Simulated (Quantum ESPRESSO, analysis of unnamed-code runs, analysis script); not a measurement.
## Al_i in AlP (F-43m): levels and formation energies (Quantum ESPRESSO)

Aim: transition levels and formation energies of Al_i in AlP (F-43m), from a cell of 54 host atoms with 1 Al put in.

Main program and level: Quantum ESPRESSO 7.5; Quantum ESPRESSO plane-wave DFT, PBEsol, GBRV 1.5 PBEsol potentials.

## 1. The structure

The cell holds 55 atoms: 28 Al and 27 P. Cell: a = 11.598 Å, b = 11.598 Å, c = 11.598 Å, α = 60.0°, β = 60.0°, γ = 60.0°. It derives from AlP (space group F-43m). Nearest the centre at fractional (0.708, 0.208, 0.208): Al55 at 0.00 Å, P38 at 2.27 Å, Al39 at 2.27 Å, Al43 at 2.27 Å, P40 at 2.27 Å, P44 at 2.27 Å, Al45 at 2.27 Å, P26 at 3.55 Å.

Structure file:

```
CELL_PARAMETERS angstrom
0.00000 8.20136 8.20136
8.20136 0.00000 8.20136
8.20136 8.20136 0.00000
ATOMIC_POSITIONS crystal
Al 0.00000 0.00000 0.00000
P 0.08333 0.08333 0.08333
Al 0.00000 0.00000 0.33333
P 0.08333 0.08333 0.41667
Al 0.00000 0.00000 0.66667
P 0.08333 0.08333 0.75000
Al 0.00000 0.33333 0.00000
P 0.08333 0.41667 0.08333
Al 0.00000 0.33333 0.33333
P 0.08333 0.41667 0.41667
Al 0.00000 0.33333 0.66667
P 0.08333 0.41667 0.75000
Al 0.00000 0.66667 0.00000
P 0.08333 0.75000 0.08333
Al 0.00000 0.66667 0.33333
P 0.08333 0.75000 0.41667
Al 0.00000 0.66667 0.66667
P 0.08333 0.75000 0.75000
Al 0.33333 0.00000 0.00000
P 0.41667 0.08333 0.08333
Al 0.33333 0.00000 0.33333
P 0.41667 0.08333 0.41667
Al 0.33333 0.00000 0.66667
P 0.41667 0.08333 0.75000
Al 0.33333 0.33333 0.00000
P 0.41667 0.41667 0.08333
Al 0.33333 0.33333 0.33333
P 0.41667 0.41667 0.41667
Al 0.33333 0.33333 0.66667
P 0.41667 0.41667 0.75000
Al 0.33333 0.66667 0.00000
P 0.41667 0.75000 0.08333
Al 0.33333 0.66667 0.33333
P 0.41667 0.75000 0.41667
Al 0.33333 0.66667 0.66667
P 0.41667 0.75000 0.75000
Al 0.66667 0.00000 0.00000
P 0.75000 0.08333 0.08333
Al 0.66667 0.00000 0.33333
P 0.75000 0.08333 0.41667
Al 0.66667 0.00000 0.66667
P 0.75000 0.08333 0.75000
Al 0.66667 0.33333 0.00000
P 0.75000 0.41667 0.08333
Al 0.66667 0.33333 0.33333
P 0.75000 0.41667 0.41667
Al 0.66667 0.33333 0.66667
P 0.75000 0.41667 0.75000
Al 0.66667 0.66667 0.00000
P 0.75000 0.75000 0.08333
Al 0.66667 0.66667 0.33333
P 0.75000 0.75000 0.41667
Al 0.66667 0.66667 0.66667
P 0.75000 0.75000 0.75000
Al 0.70833 0.20833 0.20833
```

Known beforehand: the electronic dielectric constant, 8.58, and the static one, 10.80, from a response run on this crystal (DFPT, PBEsol, ph.x of Quantum ESPRESSO) at that run's own cell.

The cell's shortest repeat is 11.6 Å.

## 2. Quantum ESPRESSO: the charge states

Each charge needs its own total energy at its own relaxed structure. These runs start from structures relaxed at a lower cutoff in the same cell. A uniform background keeps charged cells neutral.

Method: Quantum ESPRESSO plane-wave DFT, PBEsol, GBRV 1.5 PBEsol potentials. One state in full; the table below says how the others differ.

Contents of pw.in:

```
&CONTROL
  calculation = 'relax'
  prefix = 'pwscf'
  outdir = './tmp'
  pseudo_dir = './pseudo'
  tprnfor = .true.
  disk_io = 'low'
  nstep = 70
  forc_conv_thr = 0.00097
  etot_conv_thr = 0.0001
/
&SYSTEM
  ibrav = 0
  nat = 55
  ntyp = 2
  ecutwfc = 40
  ecutrho = 324
  nbnd = 113
  occupations = 'fixed'
  tot_charge = 1
  nosym = .true.
/
&ELECTRONS
  conv_thr = 6d-08
  electron_maxstep = 100
  mixing_beta = 0.5
/
&IONS
  ion_dynamics = 'bfgs'
/
ATOMIC_SPECIES
Al    26.9815 al_pbesol_v1.uspp.F.UPF
P     30.9738 p_pbesol_v1.5.uspp.F.UPF
CELL_PARAMETERS angstrom
   0.0000000000    8.2013631476    8.2013631476
   8.2013631476    0.0000000000    8.2013631476
   8.2013631476    8.2013631476    0.0000000000
ATOMIC_POSITIONS crystal
Al     0.0042991734   -0.0020403048   -0.0018437992
P      0.0833294928    0.0834907706    0.0833323950
Al     0.0032687714   -0.0013011713    0.3329109026
[... 18 atom lines left out ...]
P      0.4226975136    0.0846121124    0.4137837532
[... 3 atom lines left out ...]
P      0.4228618125    0.4137572750    0.0845023230
[... 1 atom line left out ...]
P      0.4206588125    0.4136302170    0.4137441878
[... 9 atom lines left out ...]
P      0.7507447652    0.0844057554    0.0843367819
Al     0.6768809484   -0.0233757493    0.3386152021
P      0.7507363912    0.0819399988    0.4142572090
[... 2 atom lines left out ...]
Al     0.6770058308    0.3384974648   -0.0233235462
P      0.7507353424    0.4145361354    0.0819575549
Al     0.6763912562    0.3376306504    0.3375698823
[... 9 atom lines left out ...]
Al     0.5867460732    0.2472702576    0.2472960590
K_POINTS crystal
1
0.25 0.25 0.25 1.0
```

Contents of pp_potential.in:

```
&INPUTPP
  prefix = 'pwscf'
  outdir = './tmp'
  filplot = 'potential.dat'
  plot_num = 11
/
&PLOT
  nfile = 1
  filepp(1) = 'potential.dat'
  iflag = 3
  output_format = 6
  fileout = 'potential.cube'
/
```

Run with:

```bash
OMP_NUM_THREADS=1 mpirun -n 4 pw.x -in pw.in > pw.out
OMP_NUM_THREADS=1 mpirun -n 4 pp.x -in pp_potential.in > pp_potential.out
```

The program printed:

```text
[shortened: banners, details of potentials and solvers, and blank lines are left out]
     bravais-lattice index     =            0
     lattice parameter (alat)  =      21.9179  a.u.
     unit-cell volume          =    7445.3432 (a.u.)^3
     number of atoms/cell      =           55
     number of atomic types    =            2
     number of electrons       =       218.00
     number of Kohn-Sham states=          113
     kinetic-energy cutoff     =      40.0000  Ry
     charge density cutoff     =     324.0000  Ry
     scf convergence threshold =      6.0E-08
     mixing beta               =       0.5000
     number of iterations used =            8  plain     mixing
     energy convergence thresh.=      1.0E-04
     force convergence thresh. =      9.7E-04
     Exchange-correlation= SLA  PW   PSX  PSC
                           (   1   4  10   8   0   0   0)
     nstep                     =           70
     crystal axes: (cart. coord. in units of alat)
               a(1) = (   0.000000   0.707107   0.707107 )
               a(2) = (   0.707107   0.000000   0.707107 )
               a(3) = (   0.707107   0.707107   0.000000 )
     PseudoPot. # 1 for Al read from file:
     al_pbesol_v1.uspp.F.UPF
     Pseudo is Ultrasoft + core correction, Zval =  3.0
[...]
PseudoPot. # 2 for P  read from file:
     p_pbesol_v1.5.uspp.F.UPF
     Pseudo is Ultrasoft + core correction, Zval =  5.0
[...]
atomic species   valence    mass     pseudopotential
     Al                3.00    26.98150     Al( 1.00)
     P                 5.00    30.97380     P ( 1.00)
     No symmetry found
     site n.     atom                  positions (alat units)
[...]
k = 0.1768 0.1768 0.1768 ( 31782 PWs)   bands (ev):
    -6.5032  -5.8985  -5.6080  -5.4680  -5.4649  -5.3053  -5.2248  -5.2245
[...]
highest occupied, lowest unoccupied level (ev):     5.9347    7.0309
!    total energy              =    -606.70541411 Ry
     estimated scf accuracy    <       0.00000003 Ry
[...]
convergence has been achieved in  11 iterations
     Forces acting on atoms (cartesian axes, Ry/au):
     atom    1 type  1   force =     0.00147209   -0.00068800   -0.00052008
[...]
Total force =     0.006635     Total SCF correction =     0.000354
[...]
number of scf cycles    =   1
     number of bfgs steps    =   0
     energy             new  =    -606.7054141092 Ry
     new trust radius        =       0.0019635675 bohr
[...]
ATOMIC_POSITIONS (crystal)
Al               0.0042127072       -0.0019873955       -0.0018017246
[...]
Self-consistent Calculation
[...]
k = 0.1768 0.1768 0.1768 ( 31782 PWs)   bands (ev):
    -6.5038  -5.8990  -5.6079  -5.4680  -5.4651  -5.3051  -5.2246  -5.2244
[...]
highest occupied, lowest unoccupied level (ev):     5.9339    7.0309
!    total energy              =    -606.70549472 Ry
[...]
convergence has been achieved in   7 iterations
     Forces acting on atoms (cartesian axes, Ry/au):
     atom    1 type  1   force =     0.00088406   -0.00021311   -0.00010284
[...]
Total force =     0.004495     Total SCF correction =     0.000024
[...]
bfgs converged in   3 scf cycles and   2 bfgs steps
[...]
End of BFGS Geometry Optimization
     Final energy             =    -606.7054947245 Ry
[...]
ATOMIC_POSITIONS (crystal)
Al               0.0041071629       -0.0019176708       -0.0017465326
[...]
JOB DONE.
```

Run time: 3.5 min. Hardware: 4 MPI ranks of Arm Neoverse V1, shared host; peak memory 3.6 GiB.

The runs, on 4 MPI ranks of Arm Neoverse V1, shared host:

| charge | moment held (μB) | k-points | occupations | outcome | force calls | largest force component (eV/Å) | time |
| --- | --- | --- | --- | --- | --- | --- | --- |
| +1 | no spin | one point at (¼, ¼, ¼) | fixed | converged | 3 | 0.023 | 3.5 min |
| +1 | no spin | 2×2×2 shifted by half a step | fixed | converged | 1 | 0.20 | 5.2 min |
| +3 | no spin | one point at (¼, ¼, ¼) | fixed | converged | 5 | 0.024 | 6.5 min |
| +3 | no spin | 2×2×2 shifted by half a step | fixed | converged | 1 | 0.18 | 5.8 min |
| +2 | 1 | one point at (¼, ¼, ¼) | fixed | converged | 3 | 0.021 | 6.7 min |
| +2 | 1 | 2×2×2 shifted by half a step | fixed | converged | 1 | 0.19 | 11 min |
| 0 | 1 | one point at (¼, ¼, ¼) | 0.01 eV wide | converged | 1 | 0.021 | 3.5 min |
| 0 | 1 | 2×2×2 shifted by half a step | 0.01 eV wide | converged | 1 | 0.19 | 13 min |

## 3. Corrections and levels

A charged cell interacts with its periodic copies and the background. The energy of a point charge, screened by the host's static dielectric constant, removes the leading part. The potential at far atoms (Gaussian weight of 0.7 Å), less the host's and less the model's, gives a shift, which enters times the charge.

The host is the defect-free supercell at the same k-points; band edges come from the unit cell, dense mesh. Chemical potentials: Al (fcc) and P (black phosphorus), in the same program.

Quantum ESPRESSO, by state, in eV:

| charge | moment (μB) | energy over the host, electrons at the valence top | point-charge term | shift at far sites | its spread | correction |
| --- | --- | --- | --- | --- | --- | --- |
| +1 | 0 | -89.209 | 0.186 | 0.126 | 0.064 | 0.312 |
| +3 | 0 | -91.406 | 1.677 | 0.072 | 0.091 | 1.892 |
| +2 | 1 | -90.383 | 0.745 | 0.097 | 0.075 | 0.938 |
| 0 | 1 | -87.177 | 0.000 | 0.181 | 0.063 | 0.000 |

Potentials at atomic sites for charge +1, some of the atoms:

| atom | distance from the model charge, at the starting site (Å) | potential less the host's (eV) | point-charge model (eV) |
| --- | --- | --- | --- |
| P38 | 2.241 | -0.114 | -0.235 |
| Al45 | 2.401 | -0.191 | -0.197 |
| P26 | 3.485 | -0.106 | -0.040 |
| P2 | 3.553 | 0.235 | -0.035 |
| Al1 | 3.587 | 0.197 | -0.031 |
| Al49 | 4.485 | 0.201 | 0.024 |
| P48 | 4.612 | -0.024 | 0.029 |
| Al25 | 5.233 | 0.197 | 0.050 |
| Al31 | 5.245 | 0.200 | 0.050 |
| P20 | 5.247 | 0.229 | 0.047 |
| Al11 | 5.253 | 0.134 | 0.047 |
| P14 | 5.272 | 0.188 | 0.051 |
| P16 | 5.277 | 0.182 | 0.051 |
| Al47 | 5.911 | 0.136 | 0.051 |
| P50 | 5.917 | 0.190 | 0.052 |
| P10 | 6.007 | -0.015 | 0.061 |
| P36 | 6.512 | 0.188 | 0.070 |
| Al17 | 6.526 | 0.239 | 0.070 |

Levels between the charges obtained, the lowest state of each, in eV from the valence top:

| level | corrected | uncorrected |
| --- | --- | --- |
| (+3/+2) | 0.069 | 1.023 |
| (+2/+1) | 0.548 | 1.174 |
| (+1/0) | 1.720 | 2.032 |

Limit set by the element alone; other compounds of these elements are not counted. Chemical potentials from the elements' reference states: Al 0.00 eV, P -1.14 eV. Formation energies (Al-rich), with the Fermi level at the valence top and at the conduction bottom (gap 1.45 eV):

| charge | at valence top (eV) | at conduction bottom (eV) | correction included (eV) |
| --- | --- | --- | --- |
| +3 | 1.17 | 5.52 | 1.89 |
| +2 | 1.24 | 4.13 | 0.94 |
| +1 | 1.78 | 3.23 | 0.31 |
| 0 | 3.50 | 3.50 | 0.00 |

```
Fermi level (eV)  lowest formation energy (eV)
            0.00                          1.17
            0.13                          1.50
            0.26                          1.76
            0.40                          2.03
            0.53                          2.29
            0.66                          2.44
            0.79                          2.57
            0.92                          2.71
            1.05                          2.84
            1.19                          2.97
            1.32                          3.10
            1.45                          3.23
```

Limit set by the element alone; other compounds of these elements are not counted. Chemical potentials from the elements' reference states: P 0.00 eV, Al -1.14 eV. Formation energies (P-rich), with the Fermi level at the valence top and at the conduction bottom (gap 1.45 eV):

| charge | at valence top (eV) | at conduction bottom (eV) | correction included (eV) |
| --- | --- | --- | --- |
| +3 | 2.31 | 6.66 | 1.89 |
| +2 | 2.38 | 5.28 | 0.94 |
| +1 | 2.93 | 4.38 | 0.31 |
| 0 | 4.65 | 4.65 | 0.00 |

(Fermi level (eV), lowest formation energy (eV)): (0.00, 2.31), (0.13, 2.64), (0.26, 2.90), (0.40, 3.17), (0.53, 3.43), (0.66, 3.58), (0.79, 3.72), (0.92, 3.85), (1.05, 3.98), (1.19, 4.11), (1.32, 4.24), (1.45, 4.38)

## 4. Summary of results

| Quantity | Value |
| --- | --- |
| gap of the host | 1.45 eV |
| level (plus 2/plus 1) | 0.55 eV above the valence top |
| formation energy at charge plus 3, Fermi level at the valence top, the exchanged atoms from their elements | 1.17 eV |
| formation energy at charge plus 2, Fermi level at the valence top, the exchanged atoms from their elements | 1.24 eV |
| formation energy at charge plus 1, Fermi level at the valence top, the exchanged atoms from their elements | 1.78 eV |

With Quantum ESPRESSO, Al_i has (+2/+1) at 0.55 eV above the valence top and, in doubt (see the remarks), (+3/+2) at 0.07 eV, in a gap of 1.45 eV (charges 0 to +3 were run). The largest correction, 1.892 eV at charge +3, is 1.677 eV from the point charge and 0.215 eV from the shift. Of the steps between neighbouring charges, (+1/0) (1.72 eV) lies outside the gap. Where such a step puts a carrier into a host band, it costs more at these k-points than at the band edge (no band-filling term is applied), and its value means little; where the carrier stays bound, the too small gap or a large relaxation puts the step outside. (+3/+2) lies within 0.15 eV of a band edge, inside the error of the method. At charge 0 the highest filled level, taken at these k-points, reaches the height of the host's conduction bottom or passes it, so a bound state there is at best a resonance with the band. The largest move off an ideal site is 1.2 Å at charge +3 and 1.2 Å at 0; each charge was relaxed from one start, so a lower structure may have been missed. The added atom ends up to 1.2 Å from its starting site, where the model charge stands; other sites weren't tried, so a charge may sit in a place that isn't its lowest. The potential shift scatters over the far sites; times the charge that is up to 0.27 eV, a measure of how far the corrections hold. At the relaxations' single k-point the defect-free supercell missed the unit cell's energy by 0.09 eV an atom, so the energies were taken again on a 2×2×2 mesh, where forces reach 0.20 eV/Å: the structures are not quite minima there. Keep in mind: PBEsol makes the gap too small and tends to spread out bound carriers; force components of up to 0.20 eV/Å remain in a run at the final settings.

[Logs are printed without paths, hosts, clocks, repeated set-up lines and the standing remarks that a program may print on its own settings, such as how far it seeks lower states.]

[Hosts, paths, dates, database ids (printed as entryN), source tags and the programs' standing remarks are cut or masked in the printed files.]

[Where a table of states has a column of steps, it counts the stored structures, which are thinned; the runs took as many ionic steps or more.]

[For some hosts the program warned that the k-mesh of the response run may be too coarse for force constants and the static dielectric constant; such warnings are not shown here.]
